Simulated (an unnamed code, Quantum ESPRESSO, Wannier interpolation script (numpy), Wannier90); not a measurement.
# SbAs: spin Hall conductivity from Wannier functions

Aim: the intrinsic spin Hall conductivity of SbAs and its change with filling.

Main program and level: unnamed code; PBE, plane waves, spinors with spin–orbit coupling; Wannier interpolation.

Report form: the programs' logs are mostly left out.

**1. The structure**

The structure is trigonal, space group R3m (No. 160). The conventional cell has a = 4.065 Å, b = 4.065 Å, c = 11.150 Å, α = 90.00°, β = 90.00°, γ = 120.00°. Sb has 6 As at 2.73 to 3.30 Å nearest. Nearest to As lie 6 Sb at 2.73 to 3.30 Å. Farther neighbours are not listed.

The cell is taken from the Materials Project. The cell comes from a database of computed structures and need not be a phase that has been made.

**2. SCF on spinors**

A spin Hall current needs spin–orbit coupling here, so the states are spinors from the start. The run fixes the density and the energy scale for the windows of the Wannier step. A path through the zone is solved too, as a test for the model.

input.yaml reads:

```yaml
crystal:
  lattice:
    - [2.0327141219, 1.1735880455, 3.7165943]
    - [-2.0327141219, 1.1735880455, 3.7165943]
    - [0.0, -2.3471760909, 3.7165943]
  atoms:
    - { symbol: Sb, position: [0.22909841, 0.22909841, 0.22909841] }
    - { symbol: As, position: [0.77089959, 0.77089959, 0.77089959] }
kpoints:
  mp_grid: { grid: [6, 6, 6] }
  band_path:
    path:
      - [0.0, 0.0, 0.0]
      - [-0.5, -0.5, -0.5]
      - [-0.2331403558, -0.7668596442, -0.5]
      - [0.2331403558, -0.5, -0.2331403558]
      - [0.0, -0.5, 0.0]
      - [0.0, 0.0, 0.0]
    npoints: 15
scf:
  occupations: { method: fermi_dirac, width: 0.05 }
  n_extra_bands: 8
  max_iter: 120
hamiltonian:
  xc: pbe
magnetization:
  noncollinear: true
  spin_orbit: true
output:
  write_bands: true
  eigenvalues: true
checkpoint:
  write: ck
basis:
  ecutwfc: "51.4 Ry"
```

On the command line:

```bash
$ dft run input.yaml --threads 2 --pin off --max-ram 6144MiB --backend cpu --events-out ev --progress --plain --runs-dir out
```

The job ended after 27 s (2 threads of Arm Neoverse V2, shared host; peak memory 0.7 GiB).

Numbers from this step:

```
Fermi energy : 9.845 eV
```

The run, held to time reversal, converged; its Fermi energy lies at 9.84 eV on this program's zero.

**3. The Wannier set**

Hall sums need up to millions of k-points, far too many to solve directly. Wannier functions carry the Hamiltonian from a coarse mesh to any point. States in the frozen window are kept exactly on the mesh, and the wide outer window gives the s and p orbitals states to project on.

Trial orbitals: Sb 5s, Sb 5p, As 4s and As 4p (16 spinor functions). The windows are counted from the Fermi energy of the run before: outer to 11.0 eV above it, frozen to 0.8 eV.

input.yaml, the sections that differ from step 2:

```yaml
kpoints:
  mp_grid: { grid: [6, 6, 6] }
checkpoint:
  read: ck
output:
  wannier:
    kmesh: [4, 4, 4]
    projections:
      - { species: Sb, l: s, shell: 5 }
      - { species: Sb, l: p, shell: 5 }
      - { species: As, l: s, shell: 4 }
      - { species: As, l: p, shell: 4 }
    seedname: w
    disentanglement: { window: [-3.82, 20.87], frozen_window: [-3.82, 10.68] }
# crystal, scf, hamiltonian, magnetization, basis: as in step 2
```

Wall time 38 s (2 threads); peak memory 0.75 GiB.

The run wrote the overlaps, projections and energies for the next step.

**4. Interpolation on dense meshes**

The spin Berry curvature peaks sharply where spin–orbit coupling splits states near the Fermi energy, so the sum is repeated on finer meshes, and a temperature smooths the occupation step.

A script picks the subspace from the projections, lowers the spread by a short descent, and takes spin and orbital operators from the orthonormalised projections. Pairs of states closer than 0.02 eV are damped in the spin and orbital sums (the key broadening serves the optics alone). Meshes are rounded to multiples of the Wannier mesh, and the results are averaged over the point group, which imposes its zeros and equalities. The tops of the windows are set anew from the energies on the Wannier mesh. 

berry.in reads:

```
seed = w
model = projections
fermi_energy = 9.84459
temperature = 100
threads = 2
electrons = 10
meshes = 28 28 28  64 64 64  92 92 92
reduce_mesh = true
outer_window = -3.82 18.17
frozen_window = -3.82 10.93
subspace_iterations = 15
spread_steps = 150
start = atomic
broadening = 0.2
plane = -0.0 -0.5 -0.5  0 1 0  0 0 1
plane_points = 61
node_window = 0.2
node_mesh = 14
bands_file = bands.tsv
path = 0 0 0  -0.5 -0.5 -0.5  -0.23314036 -0.76685964 -0.5  0.23314036 -0.5 -0.23314036  -0 -0.5 -0  0 0 0
check_window = 1.08
```

On the command line:

```bash
$ python berry.py berry.in
```

Elapsed: 31 s, on 2 threads; peak memory 0.15 GiB; 58 s of CPU time.

Counting electrons on the dense mesh moves the Fermi energy by +71 meV from the typed one; the mesh and smearing of the self-consistent run and the miss of the model all enter. All sums of the script use the moved value.

The model follows the run's bands within 1.08 eV of the Fermi energy to 33 meV r.m.s. and 160 meV at worst, inside the 50 and 400 meV that were set as limits.

Wannier model against the run's bands. Electronic bands along the path, in eV, zero at the Fermi level of the self-consistent run; # counts the bands kept:

```
          point     #5     #6     #7     #8     #9    #10   #11   #12
              Γ  -1.80  -1.80  -1.58  -1.58   2.14   2.14  2.92  2.92
0.53 of the way  -1.46  -1.46  -0.89  -0.89   1.32   1.32  1.81  1.81
              T  -1.28  -1.28  -0.56  -0.56   0.58   0.58  0.94  0.94
0.53 of the way  -3.54  -3.44  -0.31  -0.24   0.73   0.79  3.85  4.02
             H2  -4.84  -4.75  -1.04  -1.03   1.05   1.11  5.20  5.29
0.53 of the way  -3.35  -3.24  -2.93  -2.80   2.77   2.78  3.24  3.36
             H0  -4.83  -4.75  -1.04  -1.03   1.05   1.11  5.20  5.29
0.47 of the way  -2.97  -2.87  -1.88  -1.80   0.55   0.61  3.18  3.30
              L  -2.24  -2.24  -0.43  -0.43  -0.12  -0.12  0.54  0.54
0.47 of the way  -2.05  -2.04  -1.25  -1.14   1.05   1.15  1.74  1.82
              Γ  -1.80  -1.80  -1.58  -1.58   2.14   2.14  2.92  2.92
```

The same for DFT:

```
point     #5     #6     #7     #8     #9    #10   #11   #12
    Γ  -1.80  -1.80  -1.58  -1.58   1.85   1.85  2.77  2.77
    T  -1.28  -1.28  -0.56  -0.56   0.58   0.58  0.94  0.94
   H2  -4.83  -4.75  -1.03  -1.02   1.05   1.07  4.70  4.80
   H0  -4.83  -4.75  -1.03  -1.02   1.05   1.07  4.70  4.80
    L  -2.24  -2.24  -0.43  -0.43  -0.12  -0.12  0.54  0.54
    Γ  -1.80  -1.80  -1.58  -1.58   1.85   1.85  2.77  2.77
```

On the meshes from coarse to fine the spin Hall component z:xy at 100 K reads 581, 562 and 584 (hbar/e) S/cm. The last step changes it by about 4 %.

T = 100 K, mesh [92, 92, 92]; the frozen window ends at +1.1 eV, and values beyond are untested. The spin Hall conductivity by shift of the Fermi energy, zero at the neutral filling; values in (hbar/e) S/cm:

```csv
shift of the Fermi energy (eV),z:xy,x:yz,y:zx
-1.50,101,100,-40.5
-1.40,13.7,64.8,-26.3
-1.35,16.2,41.4,0.5
-1.25,60.4,13.6,52.1
-1.20,74.9,11.9,60.4
-1.10,102,2.6,29.3
-1.00,116,3.4,6.7
-0.95,119,2.7,-5.1
-0.85,141,9.4,-25.1
-0.75,154,22.2,-34.4
-0.70,165,32.6,-43
-0.60,136,61.5,-39.3
-0.55,136,89.5,-28
-0.45,152,149,2.3
-0.35,148,102,-5
-0.30,182,92.8,-3.4
-0.20,243,220,69.8
-0.10,348,216,101
-0.05,453,242,81.3
0.00,584,286,88.4
0.05,749,320,61.3
0.10,899,378,78.6
0.20,1070,470,148
0.30,953,413,36
0.35,820,371,-43.6
0.45,644,326,-149
0.55,510,305,-230
0.60,499,297,-271
0.70,510,305,-246
0.75,580,319,-213
0.85,609,331,-165
0.95,485,334,-76.2
1.00,446,342,-34.1
1.10,339,355,83.9
1.20,177,368,138
1.25,63.3,364,147
1.35,-119,345,135
1.40,-206,330,131
1.50,-322,303,110
```

The orbital current is built from atom-centred L of all projected shells; its size, and at times its sign, hang on that choice and on the model.

T = 100 K, mesh [92, 92, 92]; the frozen window ends at +1.1 eV, and values beyond are untested. Table of orbital Hall conductivity by shift of the Fermi energy, zero at the neutral filling; values in (hbar/e) S/cm:

```csv
shift of the Fermi energy (eV),z:xy,x:yz,y:zx
-1.50,-885,79.2,-1048
-1.40,-1035,71.9,-987
-1.30,-1014,55.2,-859
-1.20,-965,18.6,-770
-1.10,-928,-20.2,-691
-1.00,-896,-63,-608
-0.90,-861,-108,-526
-0.80,-824,-154,-444
-0.65,-757,-228,-326
-0.55,-697,-280,-247
-0.45,-640,-329,-170
-0.35,-587,-386,-94.6
-0.25,-509,-476,-61.4
-0.15,-406,-561,-22.6
-0.05,-307,-579,42.3
0.00,-275,-561,74.4
0.05,-246,-531,114
0.15,-204,-352,209
0.25,-179,-164,295
0.35,-115,-57.2,410
0.45,-13,62.6,560
0.55,132,185,744
0.65,259,325,957
0.80,598,569,1346
0.90,835,752,1616
1.00,816,938,1796
1.10,815,1118,1945
1.20,822,1298,2026
1.30,830,1465,2022
1.40,816,1606,1948
1.50,790,1700,1885
```

Sign(Ω) log10(1 + |Ω|/Å²), Ω along x of the filled states over k along [0.0, 1.0, 0.0] and k along [0.0, 0.0, 1.0].

Values, 12 rows by 16 columns, each cell a mean:
```
 0.06  0.11  0.14  0.17  0.19  0.17  0.10 -0.47 -1.15 -0.14 -0.22 -0.18 -0.15 -0.11 -0.06  0.01
 0.12  0.15  0.17  0.16  0.11  0.00  0.37 -0.49 -0.77 -0.43 -0.22 -0.15 -0.11 -0.04  0.03  0.09
 0.16  0.16  0.14  0.06 -0.05  0.16  0.01 -0.58 -0.59 -0.58 -0.28 -0.12 -0.03  0.05  0.11  0.15
 0.17  0.12  0.04  0.09  0.33  0.10 -0.53 -0.54 -0.49 -0.58 -0.45 -0.16  0.04  0.14  0.18  0.18
 0.30  0.33  0.60  0.73  0.22 -0.46 -0.53 -0.45 -0.39 -0.40 -0.45 -0.33  0.04  0.33  0.41  0.38
-0.43  0.28  0.70  0.05 -0.38 -0.42 -0.36 -0.27 -0.14 -0.03  0.01  0.05  0.32  0.81  1.23  0.66
-0.66 -1.23 -0.81 -0.32 -0.05 -0.01  0.03  0.14  0.27  0.36  0.42  0.38 -0.05 -0.70 -0.28  0.43
-0.38 -0.41 -0.33 -0.04  0.33  0.45  0.40  0.39  0.45  0.53  0.46 -0.22 -0.73 -0.60 -0.33 -0.30
-0.18 -0.18 -0.14 -0.04  0.16  0.45  0.58  0.49  0.54  0.53 -0.10 -0.33 -0.09 -0.04 -0.12 -0.17
-0.15 -0.11 -0.05  0.03  0.12  0.28  0.58  0.59  0.58 -0.01 -0.16  0.05 -0.06 -0.14 -0.16 -0.16
-0.09 -0.03  0.04  0.11  0.15  0.22  0.43  0.77  0.49 -0.37  0.00 -0.11 -0.16 -0.17 -0.15 -0.12
-0.01  0.06  0.11  0.15  0.18  0.22  0.14  1.15  0.47 -0.10 -0.17 -0.19 -0.17 -0.14 -0.11 -0.06
```
Columns: k along [0.0, 1.0, 0.0] from -0.5 to 0.5; rows upwards: k along [0.0, 0.0, 1.0] from -0.5 to 0.5.

Touching points found near the Fermi energy:

```csv
k1,k2,k3,lower band of the model,E - EF (eV),Chern number (0: line or unresolved)
0.2322,0.2322,0.3605,9,0.071,0
0.2223,0.3425,0.2238,9,-0.032,0
0.3431,0.2227,0.2242,9,-0.028,0
-0.3432,-0.2227,-0.2243,9,-0.027,0
-0.2223,-0.3425,-0.2239,9,-0.032,0
0.1362,0.3846,0.1362,11,0.127,0
0.3846,0.1361,0.1362,11,0.127,0
0.0917,0.0917,0.4148,11,-0.04,0
-0.4878,-0.0903,-0.0445,11,-0.019,0
-0.0903,-0.4879,-0.0444,11,-0.019,0
-0.0835,-0.0375,-0.4858,11,-0.033,0
-0.4875,-0.0393,-0.0847,11,-0.032,0
-0.0393,-0.4875,-0.0847,11,-0.032,0
-0.0374,-0.0835,-0.4859,11,-0.033,0
-0.4963,0.0107,0.0568,11,-0.128,0
0.0107,-0.4963,0.0568,11,-0.127,0
0.0374,0.0835,0.4859,11,-0.033,0
0.0835,0.0375,0.4858,11,-0.033,0
0.0903,0.4879,0.0444,11,-0.019,0
0.4879,0.0903,0.0445,11,-0.019,0
0.1448,0.3837,0.1529,10,0.137,-1
0.3837,0.1448,0.1529,10,0.137,1
```

**5. Another try**

One choice of the model is changed to see whether the results hang on it: a higher frozen window.

berry.in reads:

```
seed = w
model = projections
fermi_energy = 9.84459
temperature = 100
threads = 2
electrons = 10
meshes = 28 28 28  64 64 64
reduce_mesh = true
outer_window = -3.82 18.17
subspace_iterations = 15
spread_steps = 150
start = atomic
broadening = 0.2
frozen_window = -3.82 10.98
bands_file = bands.tsv
path = 0 0 0  -0.5 -0.5 -0.5  -0.23314036 -0.76685964 -0.5  0.23314036 -0.5 -0.23314036  -0 -0.5 -0  0 0 0
check_window = 1.08
```

On the command line:

```bash
$ python berry.py berry.in
```

Elapsed: 12 s, on 2 threads; peak memory 0.15 GiB.

Numbers from this step:

```
gauge-invariant spread                             : 22.54 Å²
miss along the path near the Fermi energy, r.m.s.  : 0.03323 eV
miss along the path near the Fermi energy, largest : 0.1623 eV
total spread                                       : 28.21 Å²
```

On the same mesh the spin Hall value goes from 562 to 592 (hbar/e) S/cm, a change of 5.3 %.

**6. A variant**

One choice of the model is changed to see whether the results hang on it: neither subspace iterations nor spread descent (projections alone).

berry.in, as its differences from that of step 5:

```diff
@@ -9,7 +9,7 @@
 outer_window = -3.82 18.17
-subspace_iterations = 15
-spread_steps = 150
+frozen_window = -3.82 10.93
 start = atomic
 broadening = 0.2
-frozen_window = -3.82 10.98
+spread_steps = 0
+subspace_iterations = 0
 bands_file = bands.tsv
```

On the command line:

```bash
$ python berry.py berry.in
```

It took 10 s on 2 threads; peak memory 0.15 GiB.

Numbers from this step:

- gauge-invariant spread: 22.67 Å²
- miss along the path near the Fermi energy, r.m.s.: 0.03300 eV
- miss along the path near the Fermi energy, largest: 0.1523 eV
- total spread: 34.29 Å²

On the same mesh the spin Hall value goes from 562 to 732 (hbar/e) S/cm, a change of 30 %, so this choice matters.

**7. Size in conductance quanta**

The volume an atom is 26.60 Å³, and its cube root, d = 2.99 Å, serves as a length scale. One conductance quantum over that length gives (e²/h)/d = 3.874×10⁻⁵ S / 2.99×10⁻⁸ cm = 1296 S/cm. The computed 584 (ħ/e) × S/cm is 0.45 of that. For a sample with a resistivity of 50 μΩ cm (σ = 2×10⁴ S/cm, a value assumed for the example) the spin Hall angle, θ = (2e/ħ) σ_s/σ, would be 2 × 584/20000 = 5.8 %; authors who leave out the factor 2 quote half of that.

**8. What came out**

| Quantity | Value |
| --- | --- |
| spin Hall conductivity z:xy (spin:current,field) at 100 K | 584 (hbar/e) S/cm |
| orbital Hall conductivity z:xy at 100 K, atom-centred L of all projected shells | -275 (hbar/e) S/cm |
| Wannier functions | 16, miss along the path 33 meV r.m.s. near the Fermi energy |

**Reading.** The spin Hall conductivity z:xy is 584 (hbar/e) S/cm, a sizeable value. Within ±0.9 eV this spin Hall component is largest in size, about 1070, with the Fermi energy shifted by 0.20 eV; away from zero shift the mesh wasn't checked. The curvature on the map reaches about 56 Å². The search found 2 touching points with a Chern number within 0.2 eV of the Fermi energy; their charges sum to +0. Only the intrinsic part is computed; wherever there are carriers, scattering adds side-jump and skew parts of either sign. The cell comes from a database of computed structures and need not be a phase that has been made.

[Logs and program files are shortened in this print: banners, set-up blocks, solver, clock and traceback lines can be left out without a mark of their own.]

[Logs are printed without paths, hosts, clocks, repeated set-up lines and the standing remarks that a program may print on its own settings, such as how far it seeks lower states.]

[Hosts, paths, dates, database ids (printed as entryN), source tags and the programs' standing remarks are cut or masked in the printed files.]

[Where a cell is said to come from a database of computed structures, the database is the Materials Project.]

[Lattice constants of own cells that a recipe calls measured were typed without a cited source.]

[This study's Quantum ESPRESSO runs used version 7.5.]
